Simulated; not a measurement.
# Spin–orbit splitting of the valence-band top and its effect on the gap in zinc-blende CdS

## Problem

Cadmium sulfide with space group $F\bar{4}3m$ has the zinc-blende structure. Its gap is direct: the valence band has its top and the conduction band its bottom at Γ. A calculation without spin–orbit coupling gives three valence states of equal energy there, built mainly from sulfur $p$ orbitals. Spin–orbit coupling separates them. Models of holes in cubic CdS layers and nanocrystals need the order and distance of the resulting levels, and a gap computed without the coupling needs a correction.

The data are the threefold level, the gap without spin–orbit coupling, and a single level, a twofold one, from a calculation that includes the coupling. All are computed values.

| quantity | symbol | value | unit | origin |
| --- | --- | --- | --- | --- |
| threefold level at Γ without spin-orbit coupling, from the valence top of that calculation | $\varepsilon_t$ | 0 | eV | computed [1] |
| twofold level with spin-orbit coupling, same zero | $E_{1/2}$ | −0.02750 | eV | computed [2] |
| gap without spin-orbit coupling | $E_g^0$ | 1.144 | eV | computed [1] |

[1] Computed: unnamed code, DFT, PBE, plane waves, PAW; PAW set soft_1.

[2] Computed: unnamed code, DFT, PBE with spin-orbit coupling, plane waves, PAW; PAW set soft_1.

1. Into which levels of the double group do the valence states split once spin is counted?
2. Show that one coupling constant fixes the shifts of all these levels, and find it from the twofold level.
3. Where does the remaining level lie, and how large is the splitting?
4. By how much does the gap change, and what share of the gap is this?

## Solution

### Symmetry of the six states

The three orbital states transform like $x$, $y$, $z$, so they can be treated as an effective angular momentum $l=1$. With two spin directions they span six states. Coupling $l=1$ to $s=\tfrac12$ gives $j=\tfrac32$, with four states, and $j=\tfrac12$, with two.

The cubic field does not split the $j=\tfrac32$ set further; it is the level Γ₈ of the double group of $T_d$. The $j=\tfrac12$ pair is Γ₇. It differs from a pure spin ½, which is Γ₆, because $x$, $y$, $z$ form a polar vector and bring an extra change of sign under the mirror planes and fourfold rotation-reflections. The conduction-band edge is $s$-like and therefore Γ₆.

### One constant for both levels

The starting point is the spin–orbit operator for an electron in the crystal potential $V$,

$$H_{\mathrm{so}}=\frac{\hbar}{4m^2c^2}\,(\nabla V\times\mathbf p)\cdot\boldsymbol\sigma .$$

The first approximation is to keep only its matrix elements within the triplet, which is first-order perturbation theory. The orbital factor $\nabla V\times\mathbf p$ is an axial vector, and cubic symmetry allows its matrix elements between $x$, $y$, $z$ only one independent constant. They are proportional to those of $\mathbf l$, so that

$$H_{\mathrm{so}}=\lambda\,\mathbf l\cdot\mathbf s,\qquad \mathbf l\cdot\mathbf s=\tfrac12\left[j(j+1)-l(l+1)-s(s+1)\right],$$

with $\mathbf l$ and $\mathbf s$ in units of $\hbar$ and $\lambda$ an energy. The bracket gives $\mathbf l\cdot\mathbf s=+\tfrac12$ for $j=\tfrac32$ and $-1$ for $j=\tfrac12$. Hence

$$E_{3/2}=\varepsilon_t+\frac{\lambda}{2},\qquad E_{1/2}=\varepsilon_t-\lambda,\qquad \Delta=E_{3/2}-E_{1/2}=\frac{3\lambda}{2}.$$

The fourfold level moves by $+\Delta/3$ and the twofold one by $-2\Delta/3$. Weighted by the number of states, the shifts cancel, as they must for an operator of zero trace.

The second approximation is that the calculations with and without the coupling share the same zero of energy. Then

$$\lambda=\varepsilon_t-E_{1/2}=0-(-0.02750\ \mathrm{eV})=0.02750\ \mathrm{eV}.$$

The positive sign puts the fourfold level on top. Cadmium $d$ states mixed into the valence top contribute to $\lambda$ with the opposite sign. They reduce its size but leave the ratio of the two shifts unchanged.

### The fourfold level and the splitting

$$E_{3/2}=\varepsilon_t+\frac{\lambda}{2}=0+\frac{0.02750\ \mathrm{eV}}{2}=0.01375\ \mathrm{eV}$$

$$\Delta=\frac{3\lambda}{2}=\frac{3\times0.02750\ \mathrm{eV}}{2}=0.04125\ \mathrm{eV}$$

### The gap

The conduction edge has no orbital degeneracy, so spin–orbit coupling does not shift it in first order. The gap shrinks by the rise of the fourfold level:

$$-\delta E_g=\frac{\lambda}{2}=\frac{0.02750\ \mathrm{eV}}{2}=0.01375\ \mathrm{eV}$$

$$E_g^{\mathrm{SO}}=E_g^0-\frac{\lambda}{2}=1.144\ \mathrm{eV}-0.01375\ \mathrm{eV}=1.130\ \mathrm{eV}$$

$$\frac{-\delta E_g}{E_g^0}=\frac{0.01375\ \mathrm{eV}}{1.144\ \mathrm{eV}}=1.2\,\%$$

### How well the sharing of the shifts holds

The reference is the PBE calculation with spin–orbit coupling from which the twofold level was taken. The comparison therefore tests how the shifts are shared between the levels, and not the size of $\lambda$.

| quantity | by hand | reference | unit | hand value less reference |
| --- | --- | --- | --- | --- |
| fourfold level, against the calculation with spin-orbit coupling | 0.01375 | 0.01577 (a) | eV | −0.00202 |
| splitting | 0.04125 | 0.04327 (a) | eV | −0.0020 (−4.7 %) |
| gap | 1.130 | 1.130 (a) | eV | 0 (+0.0 %) |

(a) Full calculation, as in [2].

The fourfold level is predicted about 2 meV too low. The splitting is too small by the same amount, 4.7 %; this is the same miss, since the twofold level was put in exactly. The gap nevertheless agrees to the last printed digit.

In first order the weighted centre of the valence levels stays at zero. With the fourfold level of the reference and the twofold level of the data it lies at $(4\times0.01577-2\times0.02750)/6$ eV, about 1.3 meV higher. The full calculation shows that the conduction edge rises too, by about 1 meV. This offsets about half of the miss in the fourfold level, and the rest, about 1 meV in the gap, is hidden by rounding.

Spin–orbit coupling can hardly produce the rise of the conduction edge directly. Its axial orbital factor connects an $s$-like state at Γ only to orbitals that transform like an axial vector, and $s$, $p$ and $d$ functions on the Cd and S sites supply none. The rise therefore points to a slight change of the electron density, and with it of the potential. This is not merely a common shift of the energy zero, since in the full calculation the deeper sulfur $s$ level sinks slightly. The centre of the valence levels can also be moved in second order, by coupling to other levels of the same double-group symmetry.

Whatever its cause, a rise $\eta$ of the centre makes the inferred $\lambda$ too small by $\eta$. The predicted fourfold level then falls short by $\eta+\eta/2=3\eta/2$. With $\eta\approx1.3$ meV this is the 2 meV of the table. The agreement holds by construction: it restates the miss as a movement of the centre and is no separate test.

For this substance the first-order sharing of the shifts is thus reliable to a few meV. It becomes less so with heavier atoms, where coupling to other bands grows, and it does not carry over unchanged to wurtzite CdS, whose crystal field splits the valence top even without spin–orbit coupling.

The value of $\lambda$ is less certain for the real crystal. PBE usually places cadmium $d$ states too close to the valence top, which exaggerates their opposing contribution, so the real splitting is probably larger. All the shifts grow in proportion to $\lambda$: if it were larger by half, the gap would fall by about 0.02 eV. That remains small beside the error of PBE in the gap itself, which makes the computed gap much too small.

Measured cost of this study's runs, whether or not they are used above (SCF and bands, CdS, 2 atoms, k-mesh 8×8×8, cutoff 420 eV), all on 1 × NVIDIA H100 80GB HBM3 (shared by up to 6 runs) with 3 threads of AMD EPYC 7R13 (Zen 3), shared host:

| level | wall time |
| --- | --- |
| PBE | 10 s |
| PBE, spin-orbit | 9.7 s |

[Starting structures of one or more of these runs were taken from the Crystallography Open Database.]
